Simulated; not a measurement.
## Effective band structure of Mg with Al on a Mg site

Wanted: the spectral function A(k,E) of Mg with Al on a Mg site along the parent's path.

Calculated with an electronic-structure code; DFT, r2SCAN, plane-wave PAW, default files, scalar-relativistic.

**1. The host crystal**

Symmetry: P6_3/mmc, No. 194, hexagonal system. The conventional cell has a = 3.209 Å, b = 3.209 Å, c = 5.210 Å, α = 90.00°, β = 90.00°, γ = 120.00°. Nearest to Mg lie 12 Mg at 3.20 to 3.21 Å.

**2. The host crystal**

The perfect host is the reference for the supercell.

input.yaml

```yaml
crystal:
  lattice:
    - [3.2093, 0.0, 0.0]
    - [-1.60465, 2.7793353284, 0.0]
    - [0.0, 0.0, 5.2103]
  atoms:
    - { symbol: Mg, position: [0.6666666667, 0.3333333333, 0.75] }
    - { symbol: Mg, position: [0.3333333333, 0.6666666667, 0.25] }
kpoints:
  mp_grid: { grid: [18, 18, 8] }
  band_path:
    path:
      - [0.0, 0.0, 0.0]
      - [0.5, 0.0, 0.0]
      - [0.333333, 0.333333, 0.0]
      - [0.0, 0.0, 0.0]
      - [0.0, 0.0, 0.5]
      - [0.5, 0.0, 0.5]
      - [0.333333, 0.333333, 0.5]
    npoints: 11
scf:
  occupations: { method: fermi_dirac, width: 0.05 }
  n_extra_bands: 12
hamiltonian:
  xc: r2scan
  pseudopotentials: { kind: paw }
output:
  forces: true
  stress: true
  dos:
    projected: true
    de: 0.05
    e_range: [-30, 12]
    nscf_kmesh: { grid: [18, 18, 12] }
  fatbands: true
```

Started as:

```bash
dft run input.yaml --threads 4 --pin off --max-ram 12288MiB --backend cpu --events-out ev --progress --plain --runs-dir out
```

Numbers of over 12 decimals in the logs are rounded to 6 here.

The program printed:

```text
scf.n_extra_bands = 12 over 10 filled bands (N_el = 20.0): the run solves 22 bands
Engine: dft, x86_64-unknown-linux-gnu
Pseudopotentials: kind: paw
Pseudopotential: Mg, paw, valence charge 10, recommended cutoff 500 eV (meta_gga), Mg.paw
Functional definition: r2SCAN
  parameter k0 = 0.174
  parameter k1 = 0.065
  parameter a1 = 4.9479
  exchange = r2scan_x(k0 = k0, k1 = k1, a1 = a1)
  correlation = r2scan_c
Crystal: 2 atoms, lattice volume = 46.474 Å³
Basis set: ecut = 500 eV, 1165 PW (Γ), exchange–correlation on 96×96×160 points (64 copies of the dense FFT grid, shifted against one another)
Bands: 22, of which v1, the nominal top of the filled ones, is band 10 counted from 1 (9 counted from 0)
Symmetry: 24 space group operations
Space group: P63/mmc (ITA 194), of the structure as read, at distance tolerance 3.6e-5 Å
k-points: 185 of 2592
Non-local potential: Mg, projectors of the file, l = 0: 3, l = 1: 2, l = 2: 1
PAW form: soft (Blöchl's): semilocal exchange-correlation on the pseudo side does not see the compensation charge
PAW frozen core: Mg, regenerated for the run's functional (the file was generated under x = pbe(κ = 0.804, μ = 0.219515), c = pbe(β = 0.066725))
PAW one-centre angular grid: Mg, 302 points (default); XC on 224 Gauss nodes
Initial density: superposition of atomic densities (neutral atoms: chi_scale 0, normalization atom), corrected by the library's trained network
Initial wavefunctions: pseudopotential atomic-orbital guess
Functional: x = r2scan, c = r2scan; τ floored in thin density (d = 2e-4 eV/Å³)
SCF iter   1: F=—  HF=-3852.804457 eV  |F-HF|=—  |Δ(HF+E_count)|=         —  Δρ=7.49e-3  dr2=8.39e-3  dr2_τ=5.69e-4  ethr=1.77e-3  ⟨swp⟩=5.6  Hψ=19097  notcnv=0  defer=611
preconditioner: auto → none  [metal: Δε(μ)=0.015 eV  Ē_g=13.484 eV  σ=0.050 eV  W_gap=0.07  n_scr=8 (ndim 8)  ℏωp=10.9 eV  f_vac=0.000  D(μ)=0.75/eV (n_scr^D=2)  sad-step TF]
SCF iter   2: F=—  HF=-3852.811693 eV  |F-HF|=—  |Δ(HF+E_count)|=   7.24e-3  Δρ=3.04e-3  dr2=1.98e-3  dr2_τ=6.74e-5  ethr=4.20e-5  ⟨swp⟩=2.0  Hψ=8706  notcnv=0  defer=915
SCF iter   3: F=—  HF=-3852.812419 eV  |F-HF|=—  |Δ(HF+E_count)|=   7.26e-4  Δρ=6.90e-4  dr2=1.44e-4  dr2_τ=4.14e-6  ethr=9.91e-6  ⟨swp⟩=3.0  Hψ=6265  notcnv=0  defer=915
SCF iter   4: F=—  HF=-3852.812504 eV  |F-HF|=—  |Δ(HF+E_count)|=   8.50e-5  Δρ=3.73e-5  dr2=5.64e-7  dr2_τ=3.95e-8  ethr=7.19e-7  ⟨swp⟩=2.0  Hψ=3470  notcnv=0  defer=915
SCF iter   5: F=—  HF=-3852.812504 eV  |F-HF|=—  |Δ(HF+E_count)|=   6.56e-8  Δρ=6.47e-6  dr2=1.37e-8  dr2_τ=8.85e-10  ethr=2.82e-9  ⟨swp⟩=2.1  Hψ=4682  notcnv=0  defer=915
SCF iter   6: F=-3852.812504 eV  HF=-3852.812504 eV  |F-HF|=3.18e-12  |Δ(HF+E_count)|=   1.18e-8  Δρ=4.45e-7  dr2=1.16e-10  dr2_τ=5.02e-12  ethr=6.85e-11  ⟨swp⟩=6.7  Hψ=16776  notcnv=0
SCF 1 converged in 6 iterations: F = -3852.812504 eV  dr2 = 1.16e-10
  greatest PAW one-centre occupation: 1.000 electrons in one spin orbital (limit 2), on the Mg atom at site 1 (counted from 0), in its partial waves of l = 0
NSCF: frozen V_eff on 67 k-points
NSCF: frozen V_eff on 259 k-points
SCF converged after 6 iterations
Free energy (F): -3852.812504 eV
Harris-Foulkes:  -3852.812504 eV  (|F-HF|=3.18e-12)
Internal energy: -3852.806520 eV  (E = F + TS)
E sigma→0 (E₀):  -3852.809512 eV
Entropy (-TS):   -0.005984 eV (-2.992 meV/atom)
Fermi energy:    5.570397 eV
--- Per-component energies (eV) ---
  E_band       = -745.756414
  E_kinetic    = 148.374603
  E_local      = -3252.921766  (includes V_loc(G=0)·N_el)
  E_nonlocal   = 191.731289
  E_hartree    = 1162.705147
  E_xc         = -52.606001
  E_vxc        = -76.388572  (∫ρ·V_xc dr)
  E_paw        = -592.645551  (= ΣΔE_a)
  E_vpaw       = -86.958044  (= ΣTr[D̂ρ^β])
  E_aug_tail   = -0.000003  (compensation charges beyond the density's cutoff)
  E_vtau       = 4.995595  (kinetic-family band-sum trace: ∫τ·v_τ [+ j·A + Jᵃ·Aᵃ] dr)
  E_ewald      = -1457.391822
  E_core_change = -0.052416  (= ΣΔE_core)
  E_smearing   = -0.005984  (= −TS)
  E_closure    = 0.000000  (closes the sum)
  Σ components = -3852.812504   (vs F -3852.812504, Δ=0.00e0)
--- Forces (eV/Å), atoms counted from 1 ---
  atom   1  Mg     0.00000000    -0.00000000     0.00000000
  atom   2  Mg     0.00000000     0.00000000     0.00000000
  max |Σ_I F_I| component: 1.39e-17 eV/Å
--- Stress (GPa, compression-positive) ---
       -0.886515       0.000000       0.000000
        0.000000      -0.886515       0.000000
        0.000000       0.000000      -1.538069
  P = ⅓ Tr σ = -1.1037 GPa (-11.037 kbar)
--- Band table (eV; the first three rows and the last of 185) ---
  k-point 0: bands = [... 6 lower, -38.5343, -38.5343, -1.7689, 3.6856, 4.3778, 17.1702, 17.1702, 17.3290, ... 8 higher]
  k-point 1: bands = [... 6 lower, -38.5345, -38.5345, -1.6759, 2.6590, 5.5650, 17.1276, 17.2410, 17.2410, ... 8 higher]
  k-point 2: bands = [... 6 lower, -38.5350, -38.5350, -1.3977, 1.5139, 7.1915, 15.1206, 17.4439, 17.4439, ... 8 higher]
  k-point 184: bands = [... 6 lower, -38.5414, -38.5414, 5.7403, 5.7403, 6.1790, 6.1790, 7.4076, 7.4076, ... 8 higher]
```

Wall time 7.1 s (4 threads of Intel Xeon Platinum 8488C (Sapphire Rapids), shared host); peak memory 0.6 GiB; 23 s of CPU time.

This step gave:

```yaml
free_energy: -3852.8125 eV
energy_at_zero_smearing: -3852.8095 eV
smearing_term_ts: 0.005984 eV
fermi_energy: 5.570 eV
symmetry_operations: 24
pressure: -1.104 GPa
zero_of_energy: Fermi level
share_of_occupied_states_in_no_projected_shell: 0.294 of the occupied states in the window
dos_at_the_fermi_level: 0.6526 states/eV/cell
```

Electronic bands along the path, in eV, zero at the Fermi level; # counts the bands kept:

```csv
point,#1,#2,#3,#4,#5,#6
Γ,-7.33,-1.87,-1.18,11.61,11.61,11.77
0.45 of the way,-6.25,-0.88,-0.18,4.73,8.64,8.87
M,-2.33,-2.17,2.81,3.11,3.56,4.00
0.45 of the way,-2.00,-1.84,2.91,3.13,3.45,3.85
K,-0.76,-0.57,-0.57,4.38,4.38,4.59
0.45 of the way,-5.28,0.04,0.64,3.60,4.27,8.54
Γ,-7.33,-1.87,-1.18,11.61,11.61,11.77
0.45 of the way,-7.02,-3.85,1.33,9.95,11.84,11.84
A,-5.85,-5.85,5.36,5.36,12.36,12.36
0.45 of the way,-4.79,-4.79,5.56,5.56,6.72,6.72
L,-1.22,-1.22,-0.38,-0.38,8.47,8.47
0.45 of the way,-0.90,-0.90,-0.05,-0.05,4.95,4.95
H,0.18,0.18,0.62,0.62,1.85,1.85
```

Of the projections kept (Mg s, not projected), the largest for each band there; the rest of the weight can lie on other orbitals:

```csv
point,#1,#2,#3,#4,#5,#6
Γ,Mg s 1.00,not projected 1.00,Mg s 0.98,not projected 1.00,not projected 1.00,not projected 1.00
M,Mg s 0.57,Mg s 0.88,not projected 1.00,not projected 1.00,not projected 0.90,not projected 0.75
K,not projected 1.00,Mg s 0.68,Mg s 0.68,not projected 1.00,not projected 1.00,not projected 1.00
Γ,Mg s 1.00,not projected 1.00,Mg s 0.98,not projected 1.00,not projected 1.00,not projected 1.00
A,Mg s 0.99,Mg s 0.99,not projected 0.99,not projected 0.99,not projected 1.00,not projected 1.00
L,not projected 0.98,not projected 0.98,Mg s 0.91,Mg s 0.91,not projected 1.00,not projected 1.00
```

The electronic bands as a text plot (rows in eV, shown from -7.3 to 5.0 only):

```
    4.8 |     *   **      ***     *                  *       *
    4.2 |           *    ****    *
    3.7 |      *   *******   *   *           *                *
    3.2 |          ******   * ***                     *
    2.7 |           ****       **           *
    2.2 |       ****    *    *                         *       **
    1.7 |                     *
    1.2 |         *      *    ***          *            *
    0.6 |       **           * ***                             **
    0.1 |      **         * *    **       *              *   ** *
   -0.4 |    ***  *        *      **     *                *** **
   -0.9 | *** *           **       *****                    **
   -1.4 |*  **     *     *          *** *                 **
   -1.9 |***        *****   *          **                *
   -2.4 |           ***                  *              *
   -3.0 |          *         *            *            *
   -3.5 |                     *
   -4.0 |         *                        *          *
   -4.5 |        *             **           *        *
   -5.0 |       *                                 ***
   -5.5 |                        *           *  **
   -6.0 |     **                  *           **
   -6.6 |    *                     ***      **
   -7.1 |****                         ******
         Γ          M      K            Γ     A           L     H
```

This run's widths, added to any smearing of the DOS itself: Gaussian 0.45 eV, Lorentzian 0.1 eV plus 0.05 an eV of depth. The intensity by binding energy, zero at the Fermi level; values in % of the maximum within 13 eV:

```csv
binding energy (eV),21.2 eV,150 eV,1486.7 eV,5950 eV
-1.0,1.76,2.02,1.71,1.68
-0.5,3.71,4.58,3.55,3.42
0.0,27.4,37.6,25.5,24.1
0.5,51.7,71.4,48.0,45.3
1.0,68.0,88.0,64.3,61.6
1.5,82.6,96.5,80.0,78.0
2.0,89.1,95.6,87.8,86.7
2.5,98.7,99.9,98.3,98.0
3.0,99.5,97.0,99.8,99.9
3.5,97.3,92.8,97.9,98.3
4.0,92.9,87.4,93.8,94.3
4.5,86.6,80.7,87.5,88.1
5.0,78.6,72.9,79.5,80.1
5.5,69.1,63.9,69.9,70.5
6.0,57.9,53.4,58.6,59.1
6.5,44.3,40.8,44.9,45.2
7.0,26.6,24.5,27.0,27.2
7.5,9.53,8.81,9.64,9.72
8.0,3.77,3.51,3.81,3.83
8.5,2.23,2.09,2.25,2.27
```

Maxima picked by a test of local sharpness, so broad peaks and shoulders can be missing; peaks within 0.45 eV of a curve's cut are left out. Valence peaks, by row:

```csv
photon energy (eV),binding energy (eV),height (% of the maximum within 13 eV),main shell,its share (%)
21.2,2.75,100,Mg 3s,97.53
150,2.55,100,Mg 3s,88.35
150,1.45,96.6,Mg 3s,70.93
1487,2.8,100,Mg 3s,98.88
5950,2.85,100,Mg 3s,99.79
```

Recipe: projected DOS times atomic cross section and asymmetry factor (linear light, 10° from the polarisation), occupied states only, Fermi edge at 300 K, a Lorentzian width of 0.1 eV growing by 0.05 eV per eV of binding energy, and a resolution of 0.45 eV. Curves are cut 10 eV under the photon energy, above any shell that the free atom's threshold puts out of reach, or at the lower edge of the window: 8.8 eV at 21.2 eV, 8.8 eV at 150 eV, 8.8 eV at 1486.7 eV and 8.8 eV at 5950 eV. Matrix elements of the solid and inelastic losses aren't modelled, nor non-dipole terms, which matter above 3 keV.

Share of each shell in the spectrum's area (%), by photon energy:

```csv
shell,21.2 eV,150 eV,1486.7 eV,5950 eV
Mg 3s,96.3,85.9,98.2,99.6
Mg 3p*,3.7,14.1,1.8,0.4
```

At the Fermi level the DOS is 0.65 states/eV a cell.

**3. Relaxation**

System of this step: Mg15Al. The cell holds 16 atoms: 15 Mg and 1 Al. Its edges and angles: a = 7.619 Å, b = 7.619 Å, c = 8.267 Å, α = 64.5°, β = 115.5°, γ = 86.3°. It derives from Mg. How the cell was made: dopant; site: Mg; dopant: Al. Nearest the centre at fractional (0.333, 0.833, 0.250): Al11 at 0.00 Å, Mg1 at 3.20 Å, Mg2 at 3.20 Å, Mg6 at 3.20 Å, Mg5 at 3.20 Å, Mg3 at 3.20 Å, Mg4 at 3.20 Å, Mg10 at 3.21 Å.

Atoms near a foreign or missing neighbour move off the ideal sites, so they are relaxed first.

input.yaml

```yaml
crystal:
  lattice:
    - [-4.81395, 2.7793353284, 5.2103]
    - [-4.81395, 2.7793353284, -5.2103]
    - [-3.2093, -5.5586706568, -5.2103]
  atoms:
    - { symbol: Mg, position: [0.7916666666, 0.5416666667, 0.5] }
    - { symbol: Mg, position: [0.2916666667, 0.0416666666, 0.5] }
    - { symbol: Mg, position: [0.4166666667, 0.4166666666, 0.25] }
    - { symbol: Mg, position: [0.9166666666, 0.9166666667, 0.25] }
    - { symbol: Mg, position: [0.0416666666, 0.2916666666, 0.0] }
    - { symbol: Mg, position: [0.5416666667, 0.7916666666, 0.0] }
    - { symbol: Mg, position: [0.6666666667, 0.1666666666, 0.75] }
    - { symbol: Mg, position: [0.1666666666, 0.6666666666, 0.75] }
    - { symbol: Mg, position: [0.7083333333, 0.9583333334, 0.5] }
    - { symbol: Mg, position: [0.2083333334, 0.4583333334, 0.5] }
    - { symbol: Al, position: [0.3333333334, 0.8333333333, 0.25] }
    - { symbol: Mg, position: [0.8333333334, 0.3333333334, 0.25] }
    - { symbol: Mg, position: [0.9583333334, 0.7083333333, 0.0] }
    - { symbol: Mg, position: [0.4583333334, 0.2083333333, 0.0] }
    - { symbol: Mg, position: [0.5833333333, 0.5833333333, 0.75] }
    - { symbol: Mg, position: [0.0833333334, 0.0833333333, 0.75] }
kpoints:
  mp_grid: { grid: [6, 6, 6] }
scf:
  occupations: { method: fermi_dirac, width: 0.05 }
  n_extra_bands: 18
hamiltonian:
  xc: r2scan
  pseudopotentials: { kind: paw }
output:
  forces: true
relax:
  f_tol: 0.04
  max_steps: 40
```

The program printed:

```text
[...]
Crystal: 16 atoms, lattice volume = 371.795 Å³
Basis set: ecut = 500 eV, 9445 PW (Γ), exchange–correlation on 240×240×256 points (64 copies of the dense FFT grid, shifted against one another)
Bands: 95, of which v1, the nominal top of the filled ones, is band 77 counted from 1 (76 counted from 0)
Symmetry: 4 space group operations
[...]
k-points: 46 of 216 (time reversal used)
[...]
SCF iter   1: F=—  HF=-29436.170015 eV  |F-HF|=—  |Δ(HF+E_count)|=         —  Δρ=7.10e-3  dr2=6.49e-2  dr2_τ=5.74e-3  ethr=1.77e-3  ⟨swp⟩=7.5  Hψ=17597  notcnv=0  defer=144
[...]
SCF iter   6: F=-29436.235412 eV  HF=-29436.235412 eV  |F-HF|=5.50e-9  |Δ(HF+E_count)|=   2.51e-6  Δρ=6.09e-6  dr2=1.43e-7  dr2_τ=2.13e-9  ethr=2.22e-9  ⟨swp⟩=1.0  Hψ=12773  notcnv=0
SCF 1 converged in 6 iterations: F = -29436.235412 eV  dr2 = 1.43e-7
[...]
relax step   1: F+E_penalty+E_count = -29436.23541173 eV  Δ(F+E_penalty+E_count) = +0.000e0 eV  max|allowed force component| = 1.378e-1 eV/Å  Δτ_max = 0.0000 Å  (6 SCF iters, dr2 threshold 4.00e-5 eV, accepted)
[...]
iter 1 solved again at ethr=1.08e-5 eV; its pass at ethr=3.10e-3 eV (dr2=1.65e-2 eV) is discarded
[...]
SCF iter   7: F=-29436.267578 eV  HF=-29436.267578 eV  |F-HF|=1.11e-8  |Δ(HF+E_count)|=   8.43e-8  Δρ=5.05e-6  dr2=8.13e-8  dr2_τ=2.32e-9  ethr=6.54e-11  ⟨swp⟩=4.0  Hψ=12426  notcnv=0
SCF 2 converged in 7 iterations: F = -29436.267578 eV  dr2 = 8.13e-8
relax step   2: F+E_penalty+E_count = -29436.26757768 eV  Δ(F+E_penalty+E_count) = -3.217e-2 eV  max|allowed force component| = 1.564e-2 eV/Å  Δτ_max = 0.0527 Å  (7 SCF iters, accepted)
[...]
SCF iter   2: F=-29436.267578 eV  HF=-29436.267578 eV  |F-HF|=6.84e-9  |Δ(HF+E_count)|=   2.22e-8  Δρ=3.26e-6  dr2=4.71e-8  dr2_τ=2.19e-10  ethr=5.31e-11  ⟨swp⟩=3.0  Hψ=8915  notcnv=0
SCF 3 converged in 2 iterations: F = -29436.267578 eV  dr2 = 4.71e-8
SCF converged after 2 iterations
Free energy (F): -29436.267578 eV
[...]
Internal energy: -29436.217758 eV  (E = F + TS)
E sigma→0 (E₀):  -29436.242668 eV
Entropy (-TS):   -0.049820 eV (-3.114 meV/atom)
Fermi energy:    5.561108 eV
[...]
--- Forces (eV/Å), atoms counted from 1 ---
  atom   1  Mg     0.00165345     0.00267187     0.00040032
  atom   2  Mg     0.00165345     0.00267187    -0.00040032
  atom   3  Mg    -0.01563613     0.00902753    -0.01160391
  atom   4  Mg    -0.01563613     0.00902753     0.01160391
  atom   5  Mg    -0.00148719    -0.00276787    -0.00040032
  atom   6  Mg    -0.00148719    -0.00276787     0.00040032
  atom   7  Mg     0.01252529    -0.00723148     0.00000000
  atom   8  Mg     0.01252529    -0.00723148    -0.00000000
  atom   9  Mg     0.00527405     0.00178409    -0.00000000
  atom  10  Mg    -0.00060767    -0.00748606     0.00000000
  atom  11  Al    -0.00120053     0.00069313    -0.00000000
  atom  12  Mg    -0.00047031     0.00027153    -0.00000000
  atom  13  Mg     0.00617928     0.00426929     0.00000000
  atom  14  Mg     0.00109196    -0.00545950    -0.00000000
  atom  15  Mg    -0.00079043     0.00368836    -0.00000000
  atom  16  Mg    -0.00358943    -0.00115965    -0.00000000
  max |Σ_I F_I| component: 2.22e-6 eV/Å
--- Relaxed structure (2 steps of the walk, 2 accepted, 0 SCFs on fresh bases) ---
  F+E_penalty+E_count = -29436.26757768 eV   max|allowed force component| = 1.564e-2 eV/Å
  atoms:
    - { symbol: Mg, position: [0.787768, 0.544283, 0.497801] }
    - { symbol: Mg, position: [0.292085, 0.039967, 0.497801] }
    - { symbol: Mg, position: [0.416185, 0.423594, 0.25] }
    - { symbol: Mg, position: [0.923594, 0.916185, 0.250000] }
    - { symbol: Mg, position: [0.044283, 0.287768, 0.00219881] }
    - { symbol: Mg, position: [0.539967, 0.792085, 0.00219881] }
    - { symbol: Mg, position: [0.665094, 0.165094, 0.75] }
    - { symbol: Mg, position: [0.165094, 0.665094, 0.75] }
    - { symbol: Mg, position: [0.703733, 0.957783, 0.495950] }
    - { symbol: Mg, position: [0.210993, 0.461051, 0.499942] }
    - { symbol: Al, position: [0.333488, 0.833488, 0.250000] }
    - { symbol: Mg, position: [0.833916, 0.333916, 0.250000] }
    - { symbol: Mg, position: [0.961051, 0.710993, 5.787302699945052e-5] }
    - { symbol: Mg, position: [0.457783, 0.203733, 0.00404985] }
    - { symbol: Mg, position: [0.580020, 0.584947, 0.745073] }
    - { symbol: Mg, position: [0.084947, 0.080020, 0.754927] }
```

Wall time 69 s (4 threads); peak memory 2.6 GiB; 4.5 min of CPU time.

This run has no spin polarisation although its electron count is odd.

Step by step:

```csv
step,energy less that of the first step (eV),largest force component (eV/Å)
1,0.0000,0.1378
2,-0.0322,0.0156
```

Forces are held to the 4 operations that the run works with; a distortion that breaks them can't arise in this run.

The atoms that moved most (Å):

```csv
atom,dx,dy,dz,length
Mg4,-0.031,0.018,0.039,0.053
Mg3,-0.031,0.018,-0.039,0.053
Mg9,0.038,0.008,0.000,0.039
Mg14,0.012,-0.037,0.000,0.039
Mg16,-0.008,-0.032,0.000,0.033
Mg15,0.024,0.023,0.000,0.033
Mg13,-0.026,0.015,0.000,0.030
Mg10,-0.026,0.015,0.000,0.030
```

The relaxed structure:

```cif
data_structure
_symmetry_space_group_name_H-M 'P 1'
_symmetry_Int_Tables_number 1
_cell_length_a 7.6188
_cell_length_b 7.6188
_cell_length_c 8.2671
_cell_angle_alpha 64.469
_cell_angle_beta 115.531
_cell_angle_gamma 86.294
_cell_volume 371.80
loop_
_atom_site_label
_atom_site_type_symbol
_atom_site_fract_x
_atom_site_fract_y
_atom_site_fract_z
_atom_site_occupancy
Mg1 Mg 0.78777 0.54428 0.49780 1
Mg2 Mg 0.29208 0.03997 0.49780 1
Mg3 Mg 0.41618 0.42359 0.25000 1
Mg4 Mg 0.92359 0.91618 0.25000 1
Mg5 Mg 0.04428 0.28777 0.00220 1
Mg6 Mg 0.53997 0.79208 0.00220 1
Mg7 Mg 0.66509 0.16509 0.75000 1
Mg8 Mg 0.16509 0.66509 0.75000 1
Mg9 Mg 0.70373 0.95778 0.49595 1
Mg10 Mg 0.21099 0.46105 0.49994 1
Al11 Al 0.33349 0.83349 0.25000 1
Mg12 Mg 0.83392 0.33392 0.25000 1
Mg13 Mg 0.96105 0.71099 0.00006 1
Mg14 Mg 0.45778 0.20373 0.00405 1
Mg15 Mg 0.58002 0.58495 0.74507 1
Mg16 Mg 0.08495 0.08002 0.75493 1
```

This step gave:

| Quantity | Value |
| --- | --- |
| free energy | -29436.2676 eV |
| energy at zero smearing | -29436.2427 eV |
| smearing term TS | 0.04982 eV |
| Fermi energy | 5.561 eV |
| symmetry operations | 4 |

The relaxation ends 2.0 meV an atom lower, with a largest force component of 0.016 eV/Å.

(Part 1 of 2 ends here.)

[Logs are printed without paths, hosts, clocks, repeated set-up lines and the standing remarks that a program may print on its own settings, such as how far it seeks lower states.]

[Hosts, paths, dates, database ids (printed as entryN), source tags and the programs' standing remarks are cut or masked in the printed files.]

[Maps of the electrostatic potential energy from the program leave out the sawtooth potential of an applied field or a dipole correction, so their vacuum need not be flat; work functions include it.]
